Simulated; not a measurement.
# Charge state +1 of Hf_Zn in KZnF3 (Pm-3m), part 2 of 2

One charge state (+1) of a substitutional impurity in KZnF3 (Pm-3m), run in a cell of 40 host atoms with 1 Zn taken out and 1 Hf put in.

Plane-wave PAW DFT, PBEsol; relaxation and single points of a defect supercell at fixed charge in a uniform background.

So far: Starting point; Relaxing the atoms, PBEsol.

### Step 3. Levels and charges at this geometry

Level of this step: plane-wave PAW DFT, PBEsol; single point of a charged defect supercell on the structure relaxed with PBEsol.

This run also reports how far each state near the gap is spread, and the spin density at the nuclei.

File qp1_M1.point/input.yaml:

```yaml
crystal:
  checkpoint: "../qp1_M1.relax.run"
  host: checkpoint
total_charge: 1
basis:
  ecutwfc: 420
  xc_grid: 2
hamiltonian:
  xc: pbesol
kpoints:
  mp_grid: { grid: [1, 1, 1], shift: [0.25, 0.25, 0.25] }
magnetization:
  spin_polarized: true
  initial_magnetization: 1
  spin_locking: { lock_magnetization: hard }
scf:
  occupations: { method: fermi_dirac, width: 0.01 }
  max_iter: 100
output:
  forces: true
  eigenvalues: true
  charged_corrections:
    epsilon: 2.43
    static_epsilon: 9.94
    defect_position: [0.75, 0.25, 0.25]
  eigenstates: { localisation: true }
  populations: true
  efg: {}
checkpoint:
  read: "../qp1_M1.relax.run"
  write: "../qp1_M1.point.run"
  compress: false
  write_wavefunctions: false
  write_every: 100000
```

Command:

```bash
$ dft run input.yaml --threads 2 --pin off --max-ram 3768MiB --backend cpu --events-out ev --progress --plain --runs-dir out
```

Numbers of over 12 decimals in the logs are rounded to 6 here.

Log:

```text
[...]
crystal.checkpoint: the structure is that of <dir>, a `relax` run, at its step 16: its result, under pbesol at a charge of 1 e; 40 atoms read, 0 with a starting moment; crystal.structure_sha256 for this input is
Hf: output.efg is read without spin–orbit coupling, which moves field gradients at and beside such atoms by some per cent and up to a factor of two; PAW files take it under magnetization.noncollinear and magnetization.spin_orbit
[...]
Crystal: 40 atoms, lattice volume = 532.195 Å³
Basis set: ecut = 420 eV, 10395 PW (Γ), exchange–correlation on 120×120×120 points (8 copies of the dense FFT grid, shifted against one another)
Bands: 215, of which v1, the nominal top of the filled ones, is band 175 counted from 1 (174 counted from 0)
Symmetry: 1 space group operations
[...]
k-points: 1
[...]
Stability of the state it starts from, as read at its close in the collinear treatment: not read negative (Ritz values of 1 − χ₀K, real part plus size of imaginary part, from 1.1 to 1.5, by its mixing steps under no symmetry); [...]
Starting moments: Σ|m| = 1 μB on 40 of 40 sites; this step starts from the density that it was given
[...]
iter 1 solved again at ethr=2.82e-11 eV; its pass at ethr=3.10e-3 eV (dr2=9.83e-8 eV) is discarded
[...]
SCF iter   2: F=-69947.744486 eV  HF=-69947.744486 eV  |F-HF|=5.56e-9  |Δ(HF+E_count)|=   2.64e-8  Δρ=1.17e-6 (↑1.17e-6 ↓1.17e-6)  dr2=2.88e-8  dr2_m=6.05e-11  M=1.000 μB ∫|m|=1.068 μB  ethr=2.82e-11  ⟨swp⟩=3.0  Hψ=1002  notcnv=0
SCF 1 converged in 2 iterations: F = -69947.744486 eV  dr2 = 2.88e-8
[...]
SCF converged after 2 iterations
Magnetization: 1.0000 μB (175.0000 up, 174.0000 down)
Absolute magnetization: 1.0344 μB (∫|ρ↑−ρ↓|, with the PAW one-centre terms)
[...]
Per-site moments (μB) at R_I (Å): [(0.00322251, 1.103453), (0.018461, 0.824610), (0.00539884, 0.819725), [... 37 left out ...]
Free energy (F): -69947.744486 eV
[...]
Internal energy: -69947.744486 eV  (E = F + TS)
E sigma→0 (E₀):  -69947.744486 eV
Fermi energy:    9.265087 (↑ 9.467182, ↓ 6.918866) eV
[...]
--- Forces (eV/Å), atoms counted from 1 ---
  atom   1  K     -0.00290921     0.01147252     0.00671479
  atom   2  Zn    -0.00206095    -0.00045386     0.00034947
  atom   3  F     -0.00898383     0.00652551    -0.00480810
  [... 2 atoms left out ...]
  atom   6  K     -0.00275179    -0.00173303    -0.00124798
  [... 14 atoms left out ...]
  atom  21  K     -0.00575417    -0.00842212    -0.00463650
  atom  22  Hf     0.00158607     0.00390870     0.00395881
  atom  23  F      0.01045457    -0.00480134     0.00331958
  atom  24  F      0.00224445    -0.00303823     0.00363905
  atom  25  F     -0.00166089    -0.00010770     0.01302735
  [... 4 atoms left out ...]
  atom  30  F     -0.00156301    -0.00285078    -0.01487770
  atom  31  K      0.00124239     0.00395807     0.00461411
  [... 2 atoms left out ...]
  atom  34  F     -0.00112600    -0.00043404    -0.00263916
  [... 6 atoms left out ...]
  max |Σ_I F_I| component: 2.48e-5 eV/Å
--- PAW observables at the nuclei: V_zz in 10²¹ V/m², potentials from the cell's mean, atoms counted from 1 ---
  [... 4 lines on atoms farther from the defect left out ...]
  atom   3  F  V_zz =    +5.042661   η = 0.0118   by run symmetry: allowed
            electrostatic potential = -736.201081 V   contact ρ = 3109.976141 e/Å³   contact ρ_s (e/Å³): all electrons +0.492782, valence +0.524260
  [... 4 lines on atoms farther from the defect left out ...]
  atom   6  K  V_zz =    +1.087482   η = 0.3523   by run symmetry: allowed
[...]
atom  21  K  V_zz =    -0.926339   η = 0.7638   by run symmetry: allowed
[...]
atom  22  Hf V_zz =    -1.988540   η = 0.6957   by run symmetry: allowed
[...]
atom  23  F  V_zz =    +5.049528   η = 0.0159   by run symmetry: allowed
[...]
atom  24  F  V_zz =    +4.969917   η = 0.0129   by run symmetry: allowed
[...]
atom  25  F  V_zz =    +5.143515   η = 0.0180   by run symmetry: allowed
[...]
atom  30  F  V_zz =    +5.146386   η = 0.0176   by run symmetry: allowed
[...]
atom  31  K  V_zz =    +1.083758   η = 0.3470   by run symmetry: allowed
[...]
atom  34  F  V_zz =    +4.982403   η = 0.0146   by run symmetry: allowed
[...]
--- Charged-cell corrections in eV (Makov–Payne, q = +1.000 e, ε = 2.430 of the electrons, 9.940 with the ions) ---
[...]
E_corr1          = +1.037362  (monopole, q²α_M/2εL)
  F Makov-Payne    = n/a  (the rows are of the electrons' constant alone; dft place-levels tells what screens the charge)
[...]
--- Band table (eV) ---
[...]
--- Löwdin populations: 40 sites ---
  site symbol       q [e]    m [muB]
     0      K      8.2207     0.0348
     1     Zn     10.4985     0.0576
     2      F      7.4959     0.0069
  [... 2 atoms left out ...]
     5      K      8.2209     0.0355
  [... 14 atoms left out ...]
    20      K      8.2235     0.0392
    21     Hf     24.3636     0.0339
    22      F      7.4960     0.0069
    23      F      7.4949     0.0063
    24      F      7.4951     0.0058
  [... 4 atoms left out ...]
    29      F      7.4953     0.0058
    30      K      8.2208     0.0355
  [... 2 atoms left out ...]
    33      F      7.4952     0.0064
  [... 6 atoms left out ...]
  spilling = 0.004323 (of n_electrons = 349.000000)
```

The job ended after 25 s (2 threads of Arm Neoverse V2, shared host; peak memory 1.4 GiB).

From eigenstates.tsv, first k-point; energies on the run's zero. The participation number counts the atoms that a state is spread over, of 40; bands count from 0.

```csv
spin,band,energy (eV),occupation,participation,largest share on,share
down,168,3.480,1.00,14.8,Zn37,0.13
down,169,3.856,1.00,18.6,Zn12,0.12
down,170,3.872,1.00,19.5,Zn7,0.11
down,171,4.491,1.00,14.2,Zn7,0.12
down,172,4.493,1.00,13.8,Zn12,0.13
down,173,4.523,1.00,17.1,Zn2,0.09
down,174,9.314,0.00,30.6,Zn12,0.06
down,175,9.749,0.00,2.7,Hf22,0.59
down,176,9.788,0.00,2.6,Hf22,0.60
down,177,9.795,0.00,2.6,Hf22,0.60
down,178,10.655,0.00,20.0,Zn2,0.14
up,169,3.837,1.00,18.7,Zn12,0.12
up,170,3.854,1.00,19.5,Zn7,0.10
up,171,4.479,1.00,14.3,Zn17,0.12
up,172,4.480,1.00,13.9,Zn12,0.13
up,173,4.511,1.00,17.1,Zn2,0.09
up,174,9.216,1.00,30.4,Zn12,0.06
up,175,9.719,0.00,2.7,Hf22,0.59
up,176,9.745,0.00,2.7,Hf22,0.59
up,177,9.779,0.00,2.6,Hf22,0.60
up,178,10.567,0.00,20.1,Zn2,0.14
up,179,10.590,0.00,20.1,Zn27,0.13
```

Under PBEsol at one point at (¼, ¼, ¼), the highest filled state is spin up, spread over 30 of 40 atoms, and the lowest empty one, 0.10 eV above it, is spin down, spread over 31 of 40 atoms.

Valence electrons by atom (Löwdin), nearest atoms first, with the excess over far atoms of the same element, which can also hold differences between inequivalent host sites (the log counts sites from 0):

```csv
atom,distance from the centre (Å),electrons,excess
Hf22,0.00,24.364,-
F30,1.98,7.495,-0.219
F23,1.99,7.496,-0.219
F34,1.99,7.495,-0.219
F25,1.99,7.495,-0.220
F24,1.99,7.495,-0.220
F3,1.99,7.496,-0.219
K31,3.69,8.221,-
```

The atoms' spheres hold 0.33 of the 1 μB, none over 0.03 μB.

Isotropic hyperfine couplings from the contact spin densities (Fermi contact term with core polarisation, no dipolar part), the largest:

```csv
atom,isotope,distance from the centre (Å),contact spin density (e/Å³),A (MHz)
F13,19F,4.30,0.803,500.8
F33,19F,4.30,0.802,500.0
F40,19F,4.31,0.793,494.7
F35,19F,4.31,0.793,494.6
F20,19F,6.07,0.786,490.3
F15,19F,6.07,0.786,490.1
F18,19F,6.07,0.779,486.0
F38,19F,6.07,0.779,485.7
F29,19F,4.31,0.763,475.7
F14,19F,4.28,0.762,475.3
```

From the caveats of place-levels on the PBEsol run of this state at one point at (¼, ¼, ¼), each cut to its opening words:

- charge +1 (1 μB): how wide its charge is, is not read beside other atoms or cores, and a band state would take no correction
- charge +1 (1 μB): a band-filling correction moves a carrier to the host's band edge, which changes its energy by -0.177 eV
- charge +1 (1 μB): its alignment with the host at atomic sites is doubtful: the mean over the far sites moves by +0.1466 eV from their farther parts to their nearer, more than [...]
- charge +1 (1 μB): flagged: stability check not made

### Step 4. Summary of results

```json
{
 "charge": "+1",
 "total moment": "1.00 μB, locked in the input",
 "energy gained in the first finished relaxation of this state as set up": "1.00 eV, from the randomly displaced start",
 "largest displacement from the ideal sites": "0.45 Å",
 "neighbours of Hf22": "F 1.99, F 1.99, F 1.99, F 1.99, F 1.99, F 1.99 Å",
 "move of Hf22 off its site": "0.00 Å",
 "highest filled state at the first k-point": "spin up, spread over 30 of 40 atoms",
 "lowest empty state at the first k-point": "0.10 eV above it, spin down, spread over 31 of 40 atoms"
}
```

What this shows: At charge +1 the cell relaxes by 1.00 eV from its start (a figure that depends in part on that start) in its first finished relaxation; after the last one (PBEsol) atoms stand up to 0.45 Å from the ideal sites; at the first k-point the highest filled state is spread over 30 of 40 atoms and the lowest empty one lies 0.10 eV above it. place-levels (PBEsol) holds charge +1 at 1 μB, and puts (+2/+1) at 3.78 eV (with band filling) and (+1/0) at 3.82 eV (with band filling) above the valence top, with a gap of 3.71 eV. The energy fell by 1.004 eV from the randomly displaced start; against the sites as typed, F24 ends farthest off, by 0.45 Å, once the mean shift is taken out. Under PBEsol at one point at (¼, ¼, ¼), the place-levels run that reads this state adds a band-filling term of -0.18 eV, which it does where it finds carriers beyond a band edge of the host. Under PBEsol the spin or a carrier reads as spread out; as far as it is, those hyperfine couplings shrink as the cell grows and aren't those of a centre alone. Keep in mind: one k-point off the zone centre stands for the whole zone; the images are only 8.1 Å apart; PBEsol makes the gap too small and tends to spread out bound carriers; spin–orbit coupling, which can matter with heavy atoms, is left out.

[Logs are printed without paths, hosts, clocks, repeated set-up lines and the standing remarks that a program may print on its own settings, such as how far it seeks lower states.]

[Hosts, paths, dates, database ids (printed as entryN), source tags and the programs' standing remarks are cut or masked in the printed files.]

[A defect's name tells the site on which it was built; relaxed atoms can leave that site.]

[For some hosts the program warned that the k-mesh of the response run may be too coarse for force constants and the static dielectric constant; such warnings are not shown here.]
